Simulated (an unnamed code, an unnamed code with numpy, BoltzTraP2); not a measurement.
**NaCl: band edges, effective masses and transport**

Aim: where do the bands of NaCl have their extrema, how heavy are electrons and holes, and what Seebeck coefficient follows?

Method: DFT PBE, scalar-relativistic, plane waves, PAW, in the unnamed code.

This is a report of a sequence of runs, with most program output left out.

The database entry behind the starting cell differs from later determinations by our own check (an axis about 0.4 % short against later determinations), so it need not match the best structure at ambient conditions.

## 1. The structure

It takes space group Fm-3m (No. 225, cubic). The conventional cell has a = 5.620 Å, b = 5.620 Å, c = 5.620 Å, α = 90.00°, β = 90.00°, γ = 90.00°. Nearest to Na lie 6 Cl at 2.81 Å. Cl has 6 Na at 2.81 Å nearest. Farther neighbours and most contacts between anions are not listed.

## 2. A first look on a coarse mesh

A coarse mesh with broad smearing shows cheaply whether there is a gap and how far the cell is from rest. The later settings follow from it.

Contents of input.yaml:

```yaml
crystal:
  lattice:
    - [0.0, 2.81, 2.81]
    - [2.81, 0.0, 2.81]
    - [2.81, 2.81, 0.0]
  atoms:
    - { symbol: Na, position: [0.0, 0.0, 0.0] }
    - { symbol: Cl, position: [0.5, 0.5, 0.5] }
kpoints:
  mp_grid: { grid: [6, 6, 6] }
hamiltonian:
  xc: pbe
scf:
  occupations: { method: gaussian, width: 0.05 }
output:
  forces: true
  stress: true
  eigenvalues: true
```

Run with:

```console
> dft run input.yaml --threads 4 --pin off --max-ram 9216MiB --backend cpu --events-out ev --progress --plain --runs-dir out
```

The job ended after 0.3 s (4 threads of Arm Neoverse V2, shared host; peak memory 0.26 GiB; 0.77 s of CPU time).

Numbers from this step:

* free energy: -2569.5493 eV
* pressure: 1.045 GPa
* energy per atom: -1284.7746 eV
* volume per atom: 22.19 Å³
* VBM k: 0, 0, 0
* CBM k: 0, 0, 0
* gap on the ground-state mesh: 5.149 eV
* direct gap on the ground-state mesh: 5.149 eV

The cell starts compressed (1.0 GPa), and the mesh shows a gap of 5.15 eV.

## 3. The cell as tabulated

The cell keeps its given size, so that the results do not carry the functional's error in volume. Symmetry or small forces leave the ions in place.

input.yaml, the sections that differ from step 2:

```yaml
kpoints:
  mp_grid: { grid: [8, 8, 8] }
scf:
  occupations: { method: gaussian, width: 0.02 }
output:
  forces: true
  stress: true
  eigenvalues: true
  populations: true
# crystal, hamiltonian: as in step 2
```

Wall time 0.45 s (4 threads); peak memory 0.29 GiB; 1.3 s of CPU time.

Numbers from this step:

* pressure: 1.044 GPa

At this level the gap is 5.15 eV on the k-mesh of the self-consistent run, which can miss the band edges.

## 4. Band mesh and path

Transport needs the bands over the whole zone. They are solved at fixed density on 20×20×20 points, with empty bands.

input.yaml, the sections that differ from step 3:

```yaml
kpoints:
  mp_grid: { grid: [8, 8, 8] }
  band_path:
    path:
      - [[0.0, 0.0, 0.0], [0.5, 0.0, 0.5], [0.625, 0.25, 0.625]]
      - [[0.375, 0.375, 0.75], [0.0, 0.0, 0.0], [0.5, 0.5, 0.5], [0.5, 0.25, 0.75], [0.5, 0.0, 0.5]]
    npoints: 8
scf:
  occupations: { method: gaussian, width: 0.01 }
  n_extra_bands: 8
output:
  eigenvalues: true
  boltztrap: { nscf_kmesh: [20, 20, 20] }
checkpoint:
  read: start.run
  write: ck
  compress: false
  write_wavefunctions: false
  write_every: 100000
# crystal, hamiltonian: as in step 3
```

Wall time 1.7 s (4 threads); peak memory 0.32 GiB; 6 s of CPU time.

The electronic bands at the labelled points (eV, zero at the Fermi level of the run; v1 is the highest filled band, c1 the lowest empty one):

| point | v3 | v2 | v1 | c1 | c2 |
| --- | --- | --- | --- | --- | --- |
| Γ | -2.57 | -2.57 | -2.57 | 2.57 | 8.47 |
| halfway | -3.65 | -2.90 | -2.90 | 4.55 | 6.51 |
| X | -4.26 | -3.18 | -3.18 | 4.97 | 5.46 |
| halfway | -4.19 | -3.35 | -3.15 | 5.21 | 5.74 |
| U | -4.00 | -3.71 | -3.08 | 5.66 | 6.46 |
| jump to K | -4.00 | -3.71 | -3.08 | 5.66 | 6.46 |
| halfway | -3.81 | -3.05 | -2.73 | 4.74 | 7.09 |
| Γ | -2.57 | -2.57 | -2.57 | 2.57 | 8.47 |
| halfway | -3.69 | -2.71 | -2.71 | 4.05 | 7.43 |
| L | -4.53 | -2.84 | -2.84 | 4.70 | 8.14 |
| halfway | -4.25 | -3.35 | -2.99 | 5.76 | 6.97 |
| W | -3.78 | -3.78 | -3.34 | 6.27 | 7.12 |
| halfway | -4.13 | -3.37 | -3.26 | 5.49 | 5.96 |
| X | -4.26 | -3.18 | -3.18 | 4.97 | 5.46 |

On this path the gap is direct, 5.15 eV, with the valence top at Γ and the conduction bottom at Γ.

## 5. Curvature at the band edges

Central differences along 13 directions give the curvature at each extremum. Two step lengths are used, which the caption names.

input.yaml, the sections that differ from step 4:

```yaml
kpoints:
  mp_grid: { grid: [8, 8, 8] }
output:
  eigenvalues: true
  eigenstates:
    kpoints:
      - [0.0, 0.0, 0.0]
      - [0.0, 0.003577803, 0.003577803]
      - [0.003577803, 0.0, 0.003577803]
      - [0.003577803, 0.003577803, 0.0]
      - [0.002529889, 0.002529889, 0.005059778]
      - [-0.002529889, 0.002529889, 0.0]
      - [0.002529889, 0.005059778, 0.002529889]
      - [-0.002529889, 0.0, 0.002529889]
      [... 98 more points cut here ...]
# crystal, hamiltonian, scf, checkpoint: as in step 4
```

The job ended after 0.93 s (4 threads; peak memory 0.27 GiB; 3.1 s of CPU time).

This step gave:

* gap: 5.149 eV
* least direct gap at the extrema: 5.149 eV

Principal masses from central differences at 0.008 and 0.03 1/Å; none where several bands meet, where no mass tensor could be fitted or where the gap at the point is too small for a parabola. Band extrema:

| band | point | k1 | k2 | k3 | valleys in the zone | degeneracy | E - E_VBM (eV) | direct gap there (eV) | m1 (m_e) | m2 (m_e) | m3 (m_e) | DOS mass of one valley (m_e) | conductivity mass (m_e) | non-parabolicity (1/eV) |
| --- | --- | --- | --- | --- | --- | --- | --- | --- | --- | --- | --- | --- | --- | --- |
| conduction | Γ | 0 | 0 | 0 | 1 | 1 | 5.149 | 5.149 | 0.398 | 0.398 | 0.398 | 0.398 | 0.398 | - |
| valence | Γ | 0 | 0 | 0 | 1 | 3 | 0 | 5.149 | - | - | - | - | - | - |

Cartesian directions of the cell. Directional masses, by row:

| band | point | branch from the edge | offset from the edge (eV) | m along 100 (m_e) | m along 010 (m_e) | m along 001 (m_e) | m along 110 (m_e) | m along 101 (m_e) | m along 011 (m_e) | m along 111 (m_e) |
| --- | --- | --- | --- | --- | --- | --- | --- | --- | --- | --- |
| conduction | Γ | 1 | 0 | 0.398 | 0.398 | 0.398 | 0.398 | 0.398 | 0.398 | 0.398 |
| valence | Γ | 1 | 0 | 2.8 | 2.8 | 2.8 | 8.5 | 8.5 | 8.5 | 5.06 |
| valence | Γ | 2 | 0 | 2.8 | 2.8 | 2.8 | 2.79 | 2.79 | 2.79 | 5.06 |
| valence | Γ | 3 | 0 | 0.631 | 0.631 | 0.631 | 0.547 | 0.547 | 0.547 | 0.524 |

Band alignment, in eV, zero at the valence-band maximum:

|  | energy (eV) |
| --- | --- |
| conduction Γ | 5.15 |
| valence Γ | 0.00 |
| valence Γ | 0.00 |
| valence Γ | 0.00 |

The refined gap is 5.149 eV, within a few meV of the value on the ground-state mesh. The valence top is threefold here, which spin–orbit coupling would split.

## 6. Transport from the interpolated bands

Boltzmann transport with one relaxation time: doping only moves the chemical potential, and τ drops out of the Seebeck and Hall coefficients.

This step: DFT PBE, scalar-relativistic, plane waves, PAW (unnamed code with numpy post-processing).

Numbers from this step:

```yaml
hole_density_of_states_mass_at_300_k: 7.45 m_e, all valleys
electron_density_of_states_mass_at_300_k: 0.405 m_e, all valleys; rough where light
gap_used: 5.149 eV
```

Rigid bands, constant relaxation time; rows that the mesh does not resolve are left out; x, y and z agree. Transport, by row, the first 40 of 48 rows:

| T (K) | doping (cm^-3, + holes) | mu - E_VBM (eV) | S x (uV/K) | sigma/tau x (1/(Ω m s)) | kappa_e/tau x (W/(m K s)) | S² sigma/tau x (W/(m K² s)) | R_H, B along z (cm³/C) | Lorenz number (1e-8 V²/K²) | conductivity mass (m_e) | minority/majority carriers | mean S with tau ~ 1/DOS (uV/K) |
| --- | --- | --- | --- | --- | --- | --- | --- | --- | --- | --- | --- |
| 300 | -1.00e21 | 5.927 | -13.4 | 5.15e19 | 3.76e14 | 9.26e9 | -0.00623 | 2.43 | 0.547 | 1.40e-100 | -4.8 |
| 300 | -3.00e20 | 5.527 | -28.5 | 1.81e19 | 1.31e14 | 1.47e10 | -0.0208 | 2.41 | 0.466 | 2.40e-93 | -14.6 |
| 300 | -1.00e20 | 5.335 | -56.6 | 6.51e18 | 4.51e13 | 2.08e10 | -0.0624 | 2.31 | 0.433 | 1.20e-89 | -35 |
| 300 | -3.00e19 | 5.228 | -112.7 | 2.03e18 | 1.29e13 | 2.57e10 | -0.209 | 2.11 | 0.417 | 2.50e-87 | -80.7 |
| 300 | -1.00e19 | 5.174 | -187.7 | 6.86e17 | 4.02e12 | 2.42e10 | -0.625 | 1.95 | 0.411 | 6.20e-86 | -148.5 |
| 300 | -3.00e18 | 5.133 | -283.6 | 2.07e17 | 1.16e12 | 1.66e10 | -2.08 | 1.88 | 0.409 | 9.90e-85 | -239.8 |
| 300 | -1.00e18 | 5.102 | -375.9 | 6.90e16 | 3.84e11 | 9.75e9 | -6.25 | 1.85 | 0.408 | 9.90e-84 | -330.4 |
| 300 | -1.00e17 | 5.041 | -573.3 | 6.90e15 | 3.82e10 | 2.27e9 | -62.5 | 1.84 | 0.408 | 1.00e-81 | -527 |
| 300 | 1.00e17 | 0.2207 | 953 | 9.07e14 | 5.10e9 | 8.24e8 | 71.4 | 1.87 | 3.11 | 1.00e-81 | 902.9 |
| 300 | 1.00e18 | 0.1612 | 754.6 | 9.07e15 | 5.10e10 | 5.17e9 | 7.14 | 1.87 | 3.11 | 1.00e-83 | 704.5 |
| 300 | 3.00e18 | 0.1327 | 659.9 | 2.72e16 | 1.53e11 | 1.19e10 | 2.38 | 1.87 | 3.11 | 1.20e-84 | 609.9 |
| 300 | 1.00e19 | 0.1015 | 556.3 | 9.07e16 | 5.10e11 | 2.81e10 | 0.714 | 1.87 | 3.11 | 1.00e-85 | 506.3 |
| 300 | 3.00e19 | 0.0728 | 461.9 | 2.72e17 | 1.53e12 | 5.81e10 | 0.238 | 1.88 | 3.11 | 1.10e-86 | 412.1 |
| 300 | 1.00e20 | 0.0404 | 359.3 | 9.06e17 | 5.14e12 | 1.17e11 | 0.0712 | 1.89 | 3.11 | 9.80e-88 | 309.9 |
| 300 | 3.00e20 | 0.0087 | 267.7 | 2.71e18 | 1.56e13 | 1.94e11 | 0.0236 | 1.92 | 3.12 | 9.60e-89 | 219.6 |
| 300 | 1.00e21 | -0.0338 | 174.3 | 8.93e18 | 5.42e13 | 2.71e11 | 0.00696 | 2.02 | 3.16 | 5.60e-90 | 129.4 |
| 600 | -1.00e21 | 5.923 | -26.9 | 5.13e19 | 7.40e14 | 3.71e10 | -0.00623 | 2.4 | 0.549 | 2.80e-50 | -10 |
| 600 | -3.00e20 | 5.521 | -55.9 | 1.80e19 | 2.49e14 | 5.63e10 | -0.0208 | 2.3 | 0.469 | 2.20e-46 | -31.1 |
| 600 | -1.00e20 | 5.324 | -105.4 | 6.42e18 | 8.18e13 | 7.14e10 | -0.0625 | 2.12 | 0.439 | 3.00e-44 | -71 |
| 600 | -3.00e19 | 5.202 | -185.2 | 1.98e18 | 2.33e13 | 6.80e10 | -0.209 | 1.96 | 0.426 | 1.10e-42 | -143 |
| 600 | -1.00e19 | 5.127 | -271.6 | 6.68e17 | 7.56e12 | 4.93e10 | -0.626 | 1.89 | 0.422 | 1.40e-41 | -226.1 |
| 600 | -3.00e18 | 5.058 | -372.3 | 2.01e17 | 2.24e12 | 2.79e10 | -2.09 | 1.86 | 0.42 | 1.70e-40 | -325.2 |
| 600 | -1.00e18 | 4.999 | -466.1 | 6.71e16 | 7.44e11 | 1.46e10 | -6.26 | 1.85 | 0.42 | 1.60e-39 | -418.6 |
| 600 | -1.00e17 | 4.879 | -664.1 | 6.71e15 | 7.43e10 | 2.96e9 | -62.6 | 1.84 | 0.42 | 1.60e-37 | -616.4 |
| 600 | 1.00e17 | 0.4993 | 1050 | 8.53e14 | 9.39e9 | 9.40e8 | 67.1 | 1.84 | 3.3 | 1.60e-37 | 990.4 |
| 600 | 1.00e18 | 0.3803 | 851.5 | 8.53e15 | 9.39e10 | 6.18e9 | 6.71 | 1.84 | 3.3 | 1.60e-39 | 792 |
| 600 | 3.00e18 | 0.3235 | 756.8 | 2.56e16 | 2.82e11 | 1.47e10 | 2.24 | 1.84 | 3.3 | 1.80e-40 | 697.3 |
| 600 | 1.00e19 | 0.2611 | 653.1 | 8.53e16 | 9.39e11 | 3.64e10 | 0.671 | 1.84 | 3.3 | 1.60e-41 | 593.6 |
| 600 | 3.00e19 | 0.2041 | 558.5 | 2.56e17 | 2.82e12 | 7.98e10 | 0.224 | 1.84 | 3.31 | 1.80e-42 | 499.1 |
| 600 | 1.00e20 | 0.1411 | 455.2 | 8.52e17 | 9.40e12 | 1.76e11 | 0.067 | 1.84 | 3.31 | 1.60e-43 | 395.9 |
| 600 | 3.00e20 | 0.0822 | 361.8 | 2.55e18 | 2.82e13 | 3.34e11 | 0.0223 | 1.85 | 3.32 | 1.70e-44 | 302.7 |
| 600 | 1.00e21 | 0.0126 | 262.2 | 8.42e18 | 9.44e13 | 5.79e11 | 0.00661 | 1.87 | 3.35 | 1.30e-45 | 204 |
| 900 | -1.00e21 | 5.917 | -40.2 | 5.10e19 | 1.08e15 | 8.23e10 | -0.00624 | 2.35 | 0.553 | 2.30e-33 | -15.5 |
| 900 | -3.00e20 | 5.51 | -81.7 | 1.78e19 | 3.51e14 | 1.19e11 | -0.0209 | 2.19 | 0.475 | 1.50e-30 | -48.2 |
| 900 | -1.00e20 | 5.303 | -144.6 | 6.30e18 | 1.14e14 | 1.32e11 | -0.0626 | 2.01 | 0.447 | 6.30e-29 | -103 |
| 900 | -3.00e19 | 5.16 | -233.6 | 1.94e18 | 3.31e13 | 1.06e11 | -0.209 | 1.9 | 0.436 | 1.30e-27 | -186.9 |
| 900 | -1.00e19 | 5.06 | -323.6 | 6.51e17 | 1.09e13 | 6.82e10 | -0.626 | 1.86 | 0.433 | 1.40e-26 | -274.9 |
| 900 | -3.00e18 | 4.961 | -425.6 | 1.96e17 | 3.25e12 | 3.55e10 | -2.09 | 1.84 | 0.432 | 1.70e-25 | -376.2 |
| 900 | -1.00e18 | 4.874 | -519.8 | 6.54e16 | 1.08e12 | 1.77e10 | -6.26 | 1.84 | 0.431 | 1.60e-24 | -470.1 |
| 900 | -1.00e17 | 4.695 | -718 | 6.54e15 | 1.08e11 | 3.37e9 | -62.6 | 1.83 | 0.431 | 1.60e-22 | -668.2 |

Mean of the diagonal. Seebeck coefficient against p-type doping:

| p-type doping (cm^-3) | 300 K (μV/K) | 600 K (μV/K) | 900 K (μV/K) |
| --- | --- | --- | --- |
| 1.0e17 | 953 | 1050 | 1104 |
| 1.0e18 | 755 | 852 | 905 |
| 3.0e18 | 660 | 757 | 810 |
| 1.0e19 | 556 | 653 | 707 |
| 3.0e19 | 462 | 558 | 612 |
| 1.0e20 | 359 | 455 | 509 |
| 3.0e20 | 268 | 362 | 414 |
| 1.0e21 | 174 | 262 | 313 |

Table of density of states by energy, zero at the valence-band maximum; read off at these points:

| energy (eV) | density of states (states/eV/cell) |
| --- | --- |
| -1.500 | 6.22 |
| -1.250 | 1.07 |
| -1.000 | 2.06 |
| -0.750 | 2.76 |
| -0.500 | 5.86 |
| -0.300 | 6.68 |
| -0.250 | 5.45 |
| 0.000 | 0.403 |
| 0.250 | 0 |
| 0.500 | 0 |
| 0.750 | 0 |
| 1.000 | 0 |
| 1.250 | 0 |
| 1.500 | 0 |
| 1.750 | 0 |
| 2.000 | 0 |
| 2.250 | 0 |
| 2.500 | 0 |
| 2.750 | 0 |
| 3.000 | 0 |
| 3.250 | 0 |
| 3.500 | 0 |
| 3.750 | 0 |
| 4.000 | 0 |
| 4.250 | 0 |
| 4.500 | 0 |
| 4.750 | 0 |
| 5.000 | 0 |
| 5.250 | 0.0240 |
| 5.500 | 0.051 |
| 5.750 | 0.0830 |
| 6.000 | 0.114 |
| 6.250 | 0.143 |
| 6.500 | 0.168 |

Settings: bands on 20×20×20 points, 1607 star functions (5 a point), sums on 120×120×120; no shift of the gap.

The thermal density-of-states mass of electrons, 0.41 mₑ, agrees with 0.40 mₑ from the curvature and the valley count.

## 7. BoltzTraP2

A public code on the same bands checks the own sums.

This step: DFT PBE, scalar-relativistic, plane waves, PAW; rigid bands, constant relaxation time (BoltzTraP2 26.3.1).

Run with:

```console
> btp2 -vv -n 4 interpolate -m 10 -e -0.16 -E 0.16 boltztrap.boltztrap
> btp2 -vv -n 4 integrate interpolation.bt2 300:801:250
```

Wall time 6.6 s (4 threads); peak memory 0.64 GiB.

Resolved: 1.6 or more steps of the interpolation mesh to the thermal or Fermi wavevector, and some 400 points in the thermal shell; interpolated between the rows of .condtens and .halltens to the stated doping; x, y and z agree. Transport, by row:

| T (K) | doping (cm^-3, + holes) | mu - E_VBM (eV) | S x (uV/K) | sigma/tau x (1/(Ω m s)) | kappa_e/tau x (W/(m K s)) | R_H xyz, B along z (cm³/C) | resolved by the mesh |
| --- | --- | --- | --- | --- | --- | --- | --- |
| 300 | -1.00e21 | 5.927 | -13.5 | 5.20e19 | 3.66e14 | -0.00616 | yes |
| 300 | -3.00e20 | 5.526 | -29.3 | 1.79e19 | 1.31e14 | -0.0211 | yes |
| 300 | -1.00e20 | 5.335 | -58.2 | 6.50e18 | 4.56e13 | -0.0625 | yes |
| 300 | -3.00e19 | 5.228 | -113.7 | 2.07e18 | 1.27e13 | -0.204 | no |
| 300 | -1.00e19 | 5.174 | -190 | 6.86e17 | 4.10e12 | -0.624 | yes |
| 300 | -1.00e18 | 5.102 | -374.5 | 7.02e16 | 4.01e11 | -6.14 | yes |
| 300 | 1.00e18 | 0.1615 | 753 | 9.11e15 | 5.11e10 | 7.11 | yes |
| 300 | 1.00e19 | 0.1018 | 554.9 | 9.11e16 | 5.15e11 | 0.711 | yes |
| 300 | 3.00e19 | 0.073 | 460.6 | 2.73e17 | 1.55e12 | 0.237 | yes |
| 300 | 1.00e20 | 0.0407 | 358 | 9.09e17 | 5.19e12 | 0.071 | yes |
| 300 | 3.00e20 | 0.0088 | 266.7 | 2.72e18 | 1.58e13 | 0.0236 | yes |
| 300 | 1.00e21 | -0.0337 | 174 | 8.92e18 | 5.45e13 | 0.00698 | yes |
| 550 | -1.00e21 | 5.924 | -24.6 | 5.12e19 | 6.80e14 | -0.00625 | yes |
| 550 | -3.00e20 | 5.521 | -51.6 | 1.79e19 | 2.31e14 | -0.021 | yes |
| 550 | -1.00e20 | 5.325 | -97.9 | 6.46e18 | 7.58e13 | -0.0623 | yes |
| 550 | -3.00e19 | 5.207 | -175.4 | 2.01e18 | 2.16e13 | -0.207 | yes |
| 550 | -1.00e19 | 5.136 | -261.3 | 6.77e17 | 6.98e12 | -0.62 | yes |
| 550 | -1.00e18 | 5.018 | -455.1 | 6.81e16 | 6.89e11 | -6.19 | yes |
| 550 | 1.00e18 | 0.3419 | 838.5 | 8.63e15 | 8.77e10 | 6.78 | yes |
| 550 | 1.00e19 | 0.2327 | 640.4 | 8.64e16 | 8.85e11 | 0.678 | yes |
| 550 | 3.00e19 | 0.1804 | 545.9 | 2.59e17 | 2.66e12 | 0.226 | yes |
| 550 | 1.00e20 | 0.1225 | 442.6 | 8.62e17 | 8.87e12 | 0.0677 | yes |
| 550 | 3.00e20 | 0.0681 | 349.4 | 2.58e18 | 2.67e13 | 0.0225 | yes |
| 550 | 1.00e21 | 0.0032 | 250.6 | 8.51e18 | 8.94e13 | 0.00668 | yes |
| 800 | -1.00e21 | 5.919 | -36 | 5.10e19 | 9.71e14 | -0.00625 | yes |
| 800 | -3.00e20 | 5.513 | -73.5 | 1.78e19 | 3.19e14 | -0.0209 | yes |
| 800 | -1.00e20 | 5.31 | -132 | 6.35e18 | 1.03e14 | -0.0624 | yes |
| 800 | -3.00e19 | 5.175 | -219.1 | 1.96e18 | 2.98e13 | -0.207 | yes |
| 800 | -1.00e19 | 5.083 | -308.4 | 6.61e17 | 9.77e12 | -0.622 | yes |
| 800 | -1.00e18 | 4.918 | -504.2 | 6.64e16 | 9.68e11 | -6.22 | yes |
| 800 | 1.00e18 | 0.5409 | 889.8 | 8.08e15 | 1.08e11 | 6.64 | yes |
| 800 | 1.00e19 | 0.382 | 691.7 | 8.08e16 | 1.09e12 | 0.664 | yes |
| 800 | 3.00e19 | 0.3061 | 597.1 | 2.42e17 | 3.28e12 | 0.221 | yes |
| 800 | 1.00e20 | 0.2225 | 493.6 | 8.07e17 | 1.09e13 | 0.0663 | yes |
| 800 | 3.00e20 | 0.1451 | 399.7 | 2.42e18 | 3.27e13 | 0.0221 | yes |
| 800 | 1.00e21 | 0.0563 | 298.5 | 7.98e18 | 1.09e14 | 0.00658 | yes |

Where its mesh resolves the carriers it lies within 3 µV/K of the own sums, in the mean over directions.

## 8. Transport again, with the gap or the interpolation changed

A gap that is too small overstates the minority carriers when hot, so the conduction bands are shifted up rigidly.

This step: DFT PBE, scalar-relativistic, plane waves, PAW (unnamed code with numpy post-processing).

This step gave:

```
gap used : 8.5 eV
```

Mean of the diagonal. Table of Seebeck coefficient by n-type doping:

| n-type doping (cm^-3) | 300 K (μV/K) | 600 K (μV/K) | 900 K (μV/K) |
| --- | --- | --- | --- |
| 1.0e17 | -573 | -664 | -718 |
| 1.0e18 | -376 | -466 | -520 |
| 3.0e18 | -284 | -372 | -426 |
| 1.0e19 | -188 | -272 | -324 |
| 3.0e19 | -113 | -185 | -234 |
| 1.0e20 | -56.6 | -105 | -145 |
| 3.0e20 | -28.5 | -55.9 | -81.7 |
| 1.0e21 | -13.4 | -26.9 | -40.2 |

Mean of the diagonal. Seebeck coefficient against p-type doping:

(Unchanged from step 6.)

Settings: bands on 20×20×20 points, 1607 star functions (5 a point), sums on 120×120×120; conduction bands shifted by 3.35 eV, to a gap of 8.50 eV (a typed value near the measured gaps).

For p-type 1e18 cm⁻³ at 900 K the Seebeck coefficient goes from 905 to 905 µV/K.

## 9. What came out

| Item | Value |
| --- | --- |
| gap | 5.149 eV, direct |
| valence-band maximum | Γ |
| conduction-band minimum | Γ |
| electron masses (mₑ) | 0.398, 0.398, 0.398 |
| hole masses along [100], from the top branch down (mₑ) | 2.8, 2.8, 0.631 |
| hole masses along [111], from the top branch down (mₑ) | 5.06, 5.06, 0.524 |
| Seebeck coefficient at 300 K, n-type 1e19 cm⁻³ (x, y, z) | -188, -188, -188 µV/K |
| Seebeck coefficient at 300 K, p-type 1e19 cm⁻³ (x, y, z) | 556, 556, 556 µV/K |

**Reading.** NaCl has a direct gap of 5.15 eV at this level, from Γ to Γ, with conductivity masses of 0.40 mₑ (from the curvature) for electrons and 3.1 mₑ (thermal average) for holes. The conduction valley is nearly isotropic. The valence top is 3-fold degenerate, so holes have several branches whose masses depend on direction. At 1e20 cm⁻³ and 300 K the power factor over τ is larger for holes, by a factor of 5.6; equal relaxation times are assumed, which favours heavy bands. BoltzTraP2 and the finer own interpolation differ by 1 µV/K in the median over 11 shared points, 2 at most. Between 1e17 and 1e18 cm⁻³ the Seebeck coefficient of holes falls by 198 µV/K, the (k/e) ln 10 = 198 µV/K a decade of a non-degenerate gas. Holes in wide-gap halides tend to trap themselves and hop, and such crystals are hard to dope, so the p-type rows are formal. Semilocal functionals usually give gaps that are too small, and light masses that are too light along with them. The cell is held at the given size, where this functional leaves a pressure of 1.0 GPa; gaps, masses and elastic constants belong to that cell. Without spin–orbit coupling the valence top is threefold; the coupling would split off one band and change the heavy-hole masses.

[Launcher and loader lines and one remark on files are left out of these logs.]

[Logs are printed without paths, hosts, clocks, repeated set-up lines and the standing remarks that a program may print on its own settings, such as how far it seeks lower states.]

[Hosts, paths, dates, database ids (printed as entryN), source tags and the programs' standing remarks are cut or masked in the printed files.]
